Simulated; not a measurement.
# FeO (Wuestite): parallel and opposed starts

Does FeO (Wuestite) prefer parallel or opposed moments?

Program: an electronic-structure code. Level of theory: PBEsol with U = 5.85 eV on Fe d; plane-wave spin-polarised DFT, collinear, default PAW files, self-consistent single point. Results are calculated unless marked as measured.

### Step 1. Starting point

It takes space group R-3m (No. 166, trigonal). Conventional cell: a = 3.038 Å, b = 3.038 Å, c = 7.559 Å, α = 90.00°, β = 90.00°, γ = 120.00°. Fe has 6 O at 2.16 Å nearest. Nearest to O lie 6 Fe at 2.16 Å. Farther neighbours and most contacts between anions are not listed.

Coordinates:

```cif
data_structure
_symmetry_space_group_name_H-M 'P 1'
_symmetry_Int_Tables_number 1
_cell_length_a 3.0699
_cell_length_b 3.0699
_cell_length_c 3.0699
_cell_angle_alpha 59.307
_cell_angle_beta 59.307
_cell_angle_gamma 59.307
_cell_volume 20.13
loop_
_atom_site_label
_atom_site_type_symbol
_atom_site_fract_x
_atom_site_fract_y
_atom_site_fract_z
_atom_site_occupancy
Fe1 Fe 0.00000 0.00000 0.00000 1
O2 O 0.50000 0.50000 0.50000 1
```

### Step 2. Order 1, typed as ferro +

A self-consistent run from these starting moments shows which magnetic state they lead to.

All moments start parallel, the simplest order.

Contents of input.yaml:

```yaml
crystal:
  lattice:
    - [1.5188209023, 0.8768916568, 2.5195772846]
    - [-1.5188209023, 0.8768916568, 2.5195772846]
    - [0.0, -1.7537833135, 2.5195772846]
  atoms:
    - { symbol: Fe, position: [0.0, 0.0, 0.0], spin: 4.0 }
    - { symbol: O, position: [0.5, 0.5, 0.5] }
magnetization:
  spin_polarized: true
kpoints:
  mp_grid: { grid: [12, 12, 12] }
hamiltonian:
  xc: pbesol
  hubbard: { sites: [{ species: Fe, l: d, u_eff: 5.85 }] }
scf:
  occupations: { method: fermi_dirac, width: 0.05 }
checkpoint:
  write: ground.run
  compress: false
  write_wavefunctions: false
  write_every: 100000
```

Started as:

```
$ dft run input.yaml --threads 2 --pin off --max-ram 5120MiB --backend cpu --events-out ev --progress --plain --runs-dir out
```

Numbers of over 12 decimals in the logs are rounded to 6 here.

The program printed:

```text
Fe: projections on atomic orbitals take those of the free atom [Ne] 3s2 3p6 3d6 4s2, of charge +0.00 (hamiltonian.pseudopotentials.projection_atoms); the dataset's partial waves leave at most 1.1e-6 of an orbital's norm unspanned inside its sphere
O: projections on atomic orbitals take those of the free atom [He] 2s2 2p4, of charge +0.00 (hamiltonian.pseudopotentials.projection_atoms); the dataset's partial waves leave at most 1.9e-8 of an orbital's norm unspanned inside its sphere
Engine: dft, aarch64-unknown-linux-gnu
Pseudopotentials: kind: paw
Pseudopotential: Fe, paw, valence charge 16, recommended cutoff 420 eV (normal), Fe.paw
Pseudopotential: O, paw, valence charge 6, recommended cutoff 420 eV (normal), O.paw
Functional definition: PBEsol
  exchange = pbesol_x
  correlation = pbesol_c
Crystal: 2 atoms, lattice volume = 20.134 Å³
Basis set: ecut = 420 eV, 399 PW (Γ)
Bands: 17, of which v1, the nominal top of the filled ones, is band 11 counted from 1 (10 counted from 0)
Symmetry: 12 space group operations
Space group: R-3m (ITA 166), of the structure as read, at distance tolerance 2.7e-5 Å
Magnetic group: BNS 166.97 (UNI 1327), of the structure as read, at distance tolerance 2.7e-5 Å
k-points: 189 of 1728
Non-local potential: Fe, projectors of the file, l = 0: 3, l = 1: 2, l = 2: 3, l = 3: 1
Non-local potential: O, projectors of the file, l = 0: 2, l = 1: 2, l = 2: 1
PAW form: soft (Blöchl's): semilocal exchange-correlation on the pseudo side does not see the compensation charge
PAW frozen core: Fe, regenerated for the run's functional, and the local potential with it (the file was generated under x = pbe(κ = 0.804, μ = 0.219515), c = pbe(β = 0.066725))
PAW frozen core: O, regenerated for the run's functional, and the local potential with it (the file was generated under x = pbe(κ = 0.804, μ = 0.219515), c = pbe(β = 0.066725))
PAW one-centre angular grid: Fe, 590 points (default); XC on 64 Gauss nodes
PAW one-centre angular grid: O, 110 points (default); XC on 64 Gauss nodes
Initial density: superposition of atomic densities (chi_scale 0.1, normalization cell, long waves kept (reshape's long-wave potential 0.00 eV rms))
Starting moments: Σ|m| = 4 μB on 1 of 2 sites
Initial wavefunctions: pseudopotential atomic-orbital guess
Functional: x = pbesol(κ = 0.804, μ = 0.123457), c = pbesol(β = 0.046)
SCF iter   1: F=—  HF=-5006.237393 eV  |F-HF|=—  |Δ(HF+E_count)|=         —  Δρ=9.09e-2 (↑6.35e-2 ↓9.09e-2)  dr2=3.43e0  dr2_m=1.44e-1  M=4.000 μB ∫|m|=4.000 μB  β_m=1.00  ethr=3.10e-3  ⟨swp⟩=4.2  Hψ=26595  notcnv=0
preconditioner: auto → none  [metal: Δε(μ)=0.002 eV  Ē_g=14.642 eV  σ=0.050 eV  W_gap=0.01  n_scr=8 (ndim 8)  ℏωp=31.0 eV  f_vac=0.000  D(μ)=1.99/eV (n_scr^D=26)  sad-step TF]
SCF iter   2: F=—  HF=-5005.915936 eV  |F-HF|=—  |Δ(HF+E_count)|=   3.21e-1  Δρ=4.08e-2 (↑4.08e-2 ↓1.82e-2)  dr2=3.82e-1  dr2_m=6.67e-2  M=4.007 μB ∫|m|=4.012 μB  β_m=1.00  ethr=3.10e-3  ⟨swp⟩=2.5  Hψ=14263  notcnv=0  defer=148
SCF iter   3: F=—  HF=-5005.929479 eV  |F-HF|=—  |Δ(HF+E_count)|=   1.35e-2  Δρ=1.52e-2 (↑1.52e-2 ↓1.16e-2)  dr2=4.13e-2  dr2_m=6.73e-3  M=4.017 μB ∫|m|=4.029 μB  β_m=1.00  ethr=1.74e-3  ⟨swp⟩=2.0  Hψ=10931  notcnv=0  defer=175
SCF iter   4: F=—  HF=-5006.017081 eV  |F-HF|=—  |Δ(HF+E_count)|=   8.76e-2  Δρ=5.77e-3 (↑5.77e-3 ↓5.43e-3)  dr2=5.14e-3  dr2_m=5.65e-4  M=4.017 μB ∫|m|=4.032 μB  β_m=1.00  ethr=1.88e-4  ⟨swp⟩=2.5  Hψ=10832  notcnv=0  defer=176
SCF iter   5: F=—  HF=-5006.072930 eV  |F-HF|=—  |Δ(HF+E_count)|=   5.58e-2  Δρ=2.79e-3 (↑8.95e-4 ↓2.79e-3)  dr2=8.82e-4  dr2_m=2.86e-4  M=4.016 μB ∫|m|=4.032 μB  β_m=0.30  ethr=2.34e-5  ⟨swp⟩=2.2  Hψ=12076  notcnv=0  defer=176
Mixer restart at iter 5: flushing history
spin-set hold released at iteration 5 (site moments contracting): the magnetisation degrees of freedom join the quasi-Newton model from the next iteration; the mixer history was flushed
SCF iter   6: F=—  HF=-5006.100306 eV  |F-HF|=—  |Δ(HF+E_count)|=   2.74e-2  Δρ=5.58e-3 (↑8.07e-4 ↓5.58e-3)  dr2=1.56e-3  dr2_m=1.40e-3  M=4.014 μB ∫|m|=4.030 μB  β_m=0.65  ethr=4.01e-6  ⟨swp⟩=2.1  Hψ=7920  notcnv=0  defer=176
SCF iter   7: F=—  HF=-5006.169329 eV  |F-HF|=—  |Δ(HF+E_count)|=   6.90e-2  Δρ=1.51e-2 (↑7.59e-4 ↓1.51e-2)  dr2=9.48e-3  dr2_m=1.11e-2  M=4.008 μB ∫|m|=4.023 μB  β_m=0.82  ethr=4.01e-6  ⟨swp⟩=2.0  Hψ=12391  notcnv=0  defer=176  recentre
SCF iter   8: F=—  HF=-5006.137848 eV  |F-HF|=—  |Δ(HF+E_count)|=   3.15e-2  Δρ=1.51e-2 (↑3.15e-3 ↓1.51e-2)  dr2=1.84e-2  dr2_m=9.60e-3  M=4.009 μB ∫|m|=4.026 μB  β_m=0.53  ethr=4.01e-6  ⟨swp⟩=2.0  Hψ=14139  notcnv=0  defer=222
SCF iter   9: F=—  HF=-5006.121623 eV  |F-HF|=—  |Δ(HF+E_count)|=   1.62e-2  Δρ=1.77e-3 (↑9.48e-4 ↓1.77e-3)  dr2=4.16e-4  dr2_m=1.76e-4  M=4.008 μB ∫|m|=4.025 μB  β_m=0.54  ethr=4.01e-6  ⟨swp⟩=2.2  Hψ=13272  notcnv=0  defer=221
[...]
SCF 1 converged in 16 iterations: F = -5006.121320 eV  dr2 = 1.40e-9
  greatest PAW one-centre occupation: 1.004 electrons in one spin orbital (limit 2), on the Fe atom at site 0 (counted from 0), in its partial waves of l = 1
Following the negative reading down, search 1: the free energy F (with its fill's electron-count term) along its direction. At the converged state itself: F - F(close) = -6.366e-12 eV
  point 1 (+, 4.0e-4 eV away): F - F(close) = -2.464e-3 eV
  point 2 (+, 1.6e-3 eV away): F - F(close) = -1.057e-2 eV
  point 3 (+, 6.4e-3 eV away): F - F(close) = -4.691e-2 eV
  point 4 (+, 2.6e-2 eV away): F - F(close) = -1.962e-1 eV
  point 5 (+, 1.0e-1 eV away): F - F(close) = -6.236e-1 eV
  point 6 (+, 4.1e-1 eV away): F - F(close) = -9.928e-1 eV
  point 7 (+, 1.6e0 eV away): F - F(close) = -1.124e0 eV
  point 8 (+, 6.6e0 eV away): F - F(close) = -1.107e0 eV
  point 9 (-, 1.0e-1 eV away): F - F(close) = -1.798e-1 eV
  point 10 (-, 4.1e-1 eV away): F - F(close) = -2.271e-1 eV
  point 11 (-, 1.6e0 eV away): F - F(close) = -2.104e-1 eV
Initial density: handed on by an earlier stage of this run
Starting moments: Σ|m| = 4 μB on 1 of 2 sites; this step starts from the density that it was given
Initial wavefunctions: those handed on with the density
[...]
preconditioner: auto → none  [insulator: Δε(μ)=0.980 eV  Ē_g=15.185 eV  σ=0.050 eV  W_gap=1.00  n_scr=8 (ndim 8)  ℏωp=31.0 eV  f_vac=0.000  D(μ)=0.00/eV (n_scr^D=0)  ε∞_Penn≈5.2]
[...]
SCF iter   3: F=—  HF=-5007.272827 eV  |F-HF|=—  |Δ(HF+E_count)|=   1.94e-4  Δρ=1.72e-3 (↑1.63e-3 ↓1.72e-3)  dr2=1.33e-4  dr2_m=4.80e-4  M=4.000 μB ∫|m|=4.005 μB  β_m=0.41  ethr=1.22e-5  ⟨swp⟩=2.4  Hψ=12271  notcnv=0  defer=185
SCF iter   4: F=—  HF=-5007.273182 eV  |F-HF|=—  |Δ(HF+E_count)|=   3.55e-4  Δρ=1.05e-3 (↑1.05e-3 ↓9.84e-4)  dr2=3.37e-5  dr2_m=1.76e-4  M=4.000 μB ∫|m|=4.004 μB  β_m=0.54  ethr=6.06e-7  ⟨swp⟩=2.4  Hψ=9485  notcnv=0  defer=185
SCF iter   5: F=—  HF=-5007.273392 eV  |F-HF|=—  |Δ(HF+E_count)|=   2.11e-4  Δρ=1.70e-4 (↑1.45e-4 ↓1.70e-4)  dr2=5.71e-7  dr2_m=4.29e-6  M=4.000 μB ∫|m|=4.004 μB  β_m=0.77  ethr=1.53e-7  ⟨swp⟩=2.2  Hψ=9728  notcnv=0  defer=185
SCF iter   6: F=—  HF=-5007.273395 eV  |F-HF|=—  |Δ(HF+E_count)|=   2.84e-6  Δρ=3.37e-5 (↑2.94e-5 ↓3.37e-5)  dr2=1.89e-8  dr2_m=1.73e-7  M=4.000 μB ∫|m|=4.004 μB  β_m=0.89  ethr=4.55e-10  ⟨swp⟩=4.9  Hψ=24690  notcnv=0
SCF iter   7: F=-5007.273395 eV  HF=-5007.273395 eV  |F-HF|=9.09e-11  |Δ(HF+E_count)|=   9.05e-8  Δρ=3.57e-6 (↑2.42e-6 ↓3.57e-6)  dr2=6.39e-10  dr2_m=1.46e-9  M=4.000 μB ∫|m|=4.004 μB  ethr=8.61e-11  ⟨swp⟩=3.1  Hψ=13934  notcnv=0
SCF 2 converged in 7 iterations: F = -5007.273395 eV  dr2 = 6.39e-10
  greatest PAW one-centre occupation: 1.005 electrons in one spin orbital (limit 2), on the Fe atom at site 0 (counted from 0), in its partial waves of l = 1
The result is that of the SCF that stage 1 started: 1.2 eV lower in free energy than the state whose close was followed first; 16 iterations were spent on what was left
Symmetry: 4 space group operations
k-points: 476 of 1728
Initial density: read from a saved state, or passed on in memory by an earlier SCF of this step, an earlier step, the calling program or the single point that the run made first
Initial wavefunctions: those read from a saved state, or passed on in memory by an earlier step or the calling program
iter 1 solved again at ethr=3.00e-12 eV; its pass at ethr=4.55e-6 eV (dr2=6.60e-10 eV) is discarded
SCF iter   1: F=—  HF=-5007.273395 eV  |F-HF|=—  |Δ(HF+E_count)|=         —  Δρ=3.62e-6 (↑2.43e-6 ↓3.62e-6)  dr2=6.60e-10  dr2_m=1.49e-9  M=4.000 μB ∫|m|=4.004 μB  ethr=3.00e-12  ⟨swp⟩=1.0  Hψ=95224  notcnv=0
preconditioner: auto → none  [insulator: Δε(μ)=1.073 eV  Ē_g=15.227 eV  σ=0.050 eV  W_gap=1.00  n_scr=8 (ndim 8)  ℏωp=31.0 eV  f_vac=0.000  D(μ)=0.00/eV (n_scr^D=0)  ε∞_Penn≈5.1]
SCF iter   2: F=—  HF=-5007.273392 eV  |F-HF|=—  |Δ(HF+E_count)|=   3.48e-6  Δρ=1.53e-4 (↑1.53e-4 ↓8.95e-5)  dr2=4.05e-6  dr2_m=2.79e-7  M=4.000 μB ∫|m|=4.004 μB  ethr=4.55e-6  ⟨swp⟩=3.0  Hψ=112159  notcnv=0
SCF iter   3: F=—  HF=-5007.273394 eV  |F-HF|=—  |Δ(HF+E_count)|=   2.33e-6  Δρ=1.09e-5 (↑1.09e-5 ↓7.22e-6)  dr2=3.46e-8  dr2_m=2.56e-9  M=4.000 μB ∫|m|=4.004 μB  ethr=4.55e-10  ⟨swp⟩=3.7  Hψ=66521  notcnv=0
SCF iter   4: F=-5007.273395 eV  HF=-5007.273395 eV  |F-HF|=2.95e-10  |Δ(HF+E_count)|=   1.14e-6  Δρ=8.19e-7 (↑8.19e-7 ↓7.03e-7)  dr2=3.07e-10  dr2_m=1.03e-11  M=4.000 μB ∫|m|=4.004 μB  ethr=2.12e-10  ⟨swp⟩=2.5  Hψ=51336  notcnv=0
an SCF along what the orbitals of the run's state read of its open shells (or to have them read: on a GPU, or by another smearing), with 8 of the crystal's symmetry operations given up (476 k-points in place of 189), reached no lower state that the run goes on to. This is no proof of a minimum
SCF converged after 7 iterations
Magnetization: 4.0000 μB (13.0000 up, 9.0000 down)
Absolute magnetization: 4.0036 μB (∫|ρ↑−ρ↓|, with the PAW one-centre terms)
Spin contamination: 0.0052 ħ² per cell (⟨S²⟩ above its minimum at these occupations)
Per-site moments (μB) at R_I (Å): [(3.504198, 0.890735), (0.169689, 0.890735)]
Free energy (F): -5007.273395 eV
Harris-Foulkes:  -5007.273395 eV  (|F-HF|=9.09e-11)
Internal energy: -5007.273395 eV  (E = F + TS)
E sigma→0 (E₀):  -5007.273395 eV
Entropy (-TS):   -0.000000 eV (-0.000 meV/atom)
Fermi energy:    13.863650 eV
--- Per-component energies (eV) ---
  E_band       = -285.137030
  E_kinetic    = 514.154805
  E_local      = -2605.977150  (includes V_loc(G=0)·N_el)
  E_nonlocal   = 283.030420
  E_hartree    = 1060.486123
  E_xc         = -186.013384
  E_vxc        = -239.695060  (∫ρ·V_xc dr)
  E_hubbard    = 0.806255  (on-site DFT+U / exact-exchange correction)
  E_vhub       = -16.619056  (the Hubbard potential's part of the band-sum identity)
  E_paw        = -1493.108860  (= ΣΔE_a)
  E_vpaw       = -341.006191  (= ΣTr[D̂ρ^β])
  E_aug_tail   = 0.003337  (compensation charges beyond the density's cutoff)
  E_ewald      = -2580.869431
  E_core_change = 0.214490  (= ΣΔE_core)
  E_smearing   = -0.000000  (= −TS)
  E_closure    = 0.000000  (closes the sum)
  Σ components = -5007.273395   (vs F -5007.273395, Δ=0.00e0)
--- Band table (eV; the first three rows and the last of 378) ---
  k-point 0 ↑: bands = [... 7 lower, 7.7834, 7.7834, 8.4717, 10.8956, 11.0332, 11.0332, 14.3282, 29.1592, ... 2 higher]
  k-point 1 ↑: bands = [... 7 lower, 7.6076, 7.6399, 8.4859, 10.5835, 11.1388, 11.2396, 14.8819, 28.0927, ... 2 higher]
  k-point 2 ↑: bands = [... 7 lower, 7.2062, 7.2503, 8.5749, 9.9145, 11.6539, 11.7268, 15.9834, 26.3167, ... 2 higher]
  k-point 188 ↓: bands = [... 7 lower, 10.0032, 12.6162, 17.4922, 17.4922, 19.0779, 19.0779, 19.0824, 23.7193, ... 2 higher]
Occupation matrices written to <dir>
```

It took 50 s on 2 threads of Arm Neoverse V2, shared host; peak memory 1.2 GiB.

In the SCF lines HF is the Harris–Foulkes energy and dr2 the Hartree energy of the density residual, in eV; the loop may stop once dr2 is under the threshold and the program's other checks hold. Hψ counts applications of the Hamiltonian.

Site moment by atom:

| atom | site moment (μB) |
| --- | --- |
| Fe1 | 3.50 |
| O2 | 0.17 |

The run ends ferromagnetic, with moments up to 3.50 μB.

### Step 3. Start 2: antiferro q=(0,0,1/2) +−

Wavevectors q are in fractions of the reciprocal vectors of the first cell as typed.

Now an order with opposed moments, at the same cutoff and smearing.

To compare like with like, the orbital state of the lowest run so far is carried over.

This order needs a doubled cell of 4 atoms.

Contents of input.yaml:

```yaml
crystal:
  lattice:
    - [1.5188209023, 0.8768916568, 2.5195772846]
    - [-1.5188209023, 0.8768916568, 2.5195772846]
    - [0.0, -3.507566627, 5.0391545692]
  atoms:
    - { symbol: Fe, position: [0.0, 0.0, 0.0], spin: 4.0 }
    - { symbol: Fe, position: [0.0, 0.0, 0.5], spin: -4.0 }
    - { symbol: O, position: [0.5, 0.5, 0.25] }
    - { symbol: O, position: [0.5, 0.5, 0.75] }
magnetization:
  spin_polarized: true
kpoints:
  mp_grid: { grid: [12, 12, 6] }
hamiltonian:
  xc: pbesol
  hubbard:
    occupation_matrices:
      a0_more:
        matrix:
          - [0.9976, 0.0, 0.0, 0.0, 0.0]
          - [0.0, 0.9967, 0.0, 0.0, -0.0008]
          - [0.0, 0.0, 0.9967, -0.0008, 0.0]
          - [0.0, 0.0, -0.0008, 0.9975, 0.0]
          - [0.0, -0.0008, 0.0, 0.0, 0.9975]
      a0_less:
        matrix:
          - [0.9792, 0.0, 0.0, 0.0, 0.0]
          - [0.0, 0.0718, 0.0, 0.0, 0.0299]
          - [0.0, 0.0, 0.0718, 0.0299, 0.0]
          - [0.0, 0.0, 0.0299, 0.0609, 0.0]
          - [0.0, 0.0299, 0.0, 0.0, 0.0609]
    sites:
      - { site: 0, l: d, u_eff: 5.85, starting_ns: [{ spin: up, occupation_matrix: a0_more }, { spin: down, occupation_matrix: a0_less }] }
      - { site: 1, l: d, u_eff: 5.85, starting_ns: [{ spin: up, occupation_matrix: a0_less }, { spin: down, occupation_matrix: a0_more }] }
scf:
  occupations: { method: fermi_dirac, width: 0.05 }
  lower_state_search: "off"
checkpoint:
  write: ground.run
  compress: false
  write_wavefunctions: false
  write_every: 100000
```

The program printed:

```text
[...]
Crystal: 4 atoms, lattice volume = 40.268 Å³
Basis set: ecut = 420 eV, 797 PW (Γ)
Bands: 32, of which v1, the nominal top of the filled ones, is band 22 counted from 1 (21 counted from 0)
Symmetry: 4 space group operations
[...]
k-points: 242 of 864
[...]
Starting moments: Σ|m| = 8 μB on 2 of 4 sites
Starting magnetic order: antiferromagnet; a translation exchanges its spin sublattices: spin-degenerate at every k-point
[...]
the translation (0, 0, 0.5) carries every atom to within crystal.symmetry.tolerance of an atom of its element with the starting moment reversed, but both spin channels are solved: the dense FFT box has an odd point count along it
SCF iter   1: F=—  HF=-10015.582649 eV  |F-HF|=—  |Δ(HF+E_count)|=         —  Δρ=1.01e-1 (↑1.01e-1 ↓1.01e-1)  dr2=7.98e0  dr2_m=8.67e-1  M=0.000 μB ∫|m|=7.183 μB  β_m=0.30  ethr=3.10e-3  ⟨swp⟩=5.1  Hψ=55065  notcnv=0  defer=143
[...]
SCF iter  15: F=-10014.617648 eV  HF=-10014.617648 eV  |F-HF|=3.49e-8  |Δ(HF+E_count)|=   7.78e-7  Δρ=6.03e-6 (↑6.03e-6 ↓4.83e-6)  dr2=4.06e-8  dr2_m=1.54e-9  M=-0.000 μB ∫|m|=7.565 μB  ethr=2.27e-10  ⟨swp⟩=3.0  Hψ=38668  notcnv=0
SCF 1 converged in 15 iterations: F = -10014.617648 eV  dr2 = 4.06e-8
[...]
SCF converged after 15 iterations
Magnetization: -0.0000 μB (22.0000 up, 22.0000 down)
Absolute magnetization: 7.5650 μB (∫|ρ↑−ρ↓|, with the PAW one-centre terms)
[...]
Per-site moments (μB) at R_I (Å): [(3.460411, 0.890735), (-3.460414, 0.890735), (6.007539857363237e-6, 0.890735), (6.007539857514401e-6, 0.890735)]
Free energy (F): -10014.617648 eV
[...]
Internal energy: -10014.617648 eV  (E = F + TS)
E sigma→0 (E₀):  -10014.617648 eV
Fermi energy:    13.711793 eV
[...]
--- Specified on-site occupations, and those of the state reported ---
  electrons in the specified blocks: 12.4612 specified, 12.4991 found
  site 0 (l=d) ↓: largest change of an orbital's occupation 0.0191; electrons 1.2446 specified, 1.2675 found; spectral distance 0.0161
  site 1 (l=d) ↑: largest change of an orbital's occupation 0.0191; electrons 1.2446 specified, 1.2674 found; spectral distance 0.0161
[...]
Occupation matrices written to <dir>
```

The job ended after 19 s (2 threads; peak memory 0.75 GiB).

Site moment by atom:

| atom | site moment (μB) |
| --- | --- |
| Fe1 | 3.46 |
| Fe2 | -3.46 |
| O3 | 0.00 |
| O4 | 0.00 |

The run ends antiferromagnetic, with moments up to 3.46 μB, 17.7 meV an atom below the first run in free energy.

### Step 4. Order 3, typed as antiferro q=(0,1/2,1/2) +−

A self-consistent run from these starting moments shows which magnetic state they lead to.

The shells start from the occupation matrices of the lowest run so far, in the hope that the orders share one orbital state.

The cell is doubled to 4 atoms to hold this order.

This run holds the same structure in another cell (b 3.070 → 6.140 Å, c 6.140 → 5.336 Å, α 59.3 → 29.7°, β 59.3 → 54.0°).

Contents of input.yaml:

```yaml
crystal:
  lattice:
    - [1.5188209023, 0.8768916568, 2.5195772846]
    - [-3.0376418046, 1.7537833136, 5.0391545692]
    - [-1.5188209023, -0.8768916567, 5.0391545692]
  atoms:
    - { symbol: Fe, position: [0.0, 0.0, 0.0], spin: 4.0 }
    - { symbol: Fe, position: [0.0, 0.5, 0.0], spin: -4.0 }
    - { symbol: O, position: [0.5, 0.0, 0.5] }
    - { symbol: O, position: [0.5, 0.5, 0.5] }
magnetization:
  spin_polarized: true
kpoints:
  mp_grid: { grid: [12, 6, 12] }
hamiltonian:
  xc: pbesol
  hubbard:
    occupation_matrices:
      a0_more:
        matrix:
          - [0.9955, 0.0, 0.0003, 0.0002, 0.0]
          - [0.0, 0.9955, 0.0, 0.0, -0.0015]
          - [0.0003, 0.0, 0.9956, -0.0015, 0.0]
          - [0.0002, 0.0, -0.0015, 0.997, 0.0]
          - [0.0, -0.0015, 0.0, 0.0, 0.9972]
      a0_less:
        matrix:
          - [0.9856, 0.0, 0.0091, 0.0055, 0.0]
          - [0.0, 0.0774, 0.0, 0.0, 0.0358]
          - [0.0091, 0.0, 0.0767, 0.0361, 0.0]
          - [0.0055, 0.0, 0.0361, 0.0645, 0.0]
          - [0.0, 0.0358, 0.0, 0.0, 0.0632]
    sites:
      - { site: 0, l: d, u_eff: 5.85, starting_ns: [{ spin: up, occupation_matrix: a0_more }, { spin: down, occupation_matrix: a0_less }] }
      - { site: 1, l: d, u_eff: 5.85, starting_ns: [{ spin: up, occupation_matrix: a0_less }, { spin: down, occupation_matrix: a0_more }] }
scf:
  occupations: { method: fermi_dirac, width: 0.05 }
  lower_state_search: "off"
checkpoint:
  write: ground.run
  compress: false
  write_wavefunctions: false
  write_every: 100000
```

The program printed:

```text
Warning: crystal.symmetry: narrowed to the stabiliser of the occupation matrices — unitary ops 4 → 2, anti-unitary 4 → 2; lowered by the specified shells (site 0, l: d), (site 1, l: d); largest admitted image defect 4.4e-16, smallest excluded 1.4e-2 — at a splitting's scale: the group the occupation matrices' own texture admits
[...]
k-point 1 ↑: bands = [... 18 lower, 10.4643, 10.8650, 11.2548, 11.2828, 15.2755, 16.7214, 16.9961, 17.2774, ... 6 higher]
  k-point 2 ↑: bands = [... 18 lower, 10.3666, 11.0730, 11.5326, 11.6393, 16.3118, 16.8443, 17.1220, 17.5228, ... 6 higher]
  k-point 435 ↓: bands = [... 18 lower, 10.2554, 10.9606, 12.3199, 13.2687, 17.0130, 17.2006, 17.3710, 19.4066, ... 6 higher]
Occupation matrices written to <dir>
[key lines of the parts left out:]
SCF converged after 44 iterations
Magnetization: 0.0000 μB (22.0000 up, 22.0000 down)
Free energy (F): -10014.542139 eV
Fermi energy:    14.096690 eV
```

Run time: 1.8 min. Hardware: 2 threads; peak memory 1.9 GiB; 3.6 min of CPU time.

Site moment by atom:

| atom | site moment (μB) |
| --- | --- |
| Fe1 | 3.49 |
| Fe2 | -3.49 |
| O3 | -0.04 |
| O4 | 0.04 |

The run ends antiferromagnetic, with moments up to 3.49 μB, 1.16 meV an atom above the first run in free energy.

[end of part 1 of 2]

[Logs and program files are shortened in this print: banners, set-up blocks, solver, clock and traceback lines can be left out without a mark of their own.]

[Logs are printed without paths, hosts, clocks, repeated set-up lines and the standing remarks that a program may print on its own settings, such as how far it seeks lower states.]

[Hosts, paths, dates, database ids (printed as entryN), source tags and the programs' standing remarks are cut or masked in the printed files.]

[Where a cell is said to come from a database of computed structures, the database is the Materials Project.]
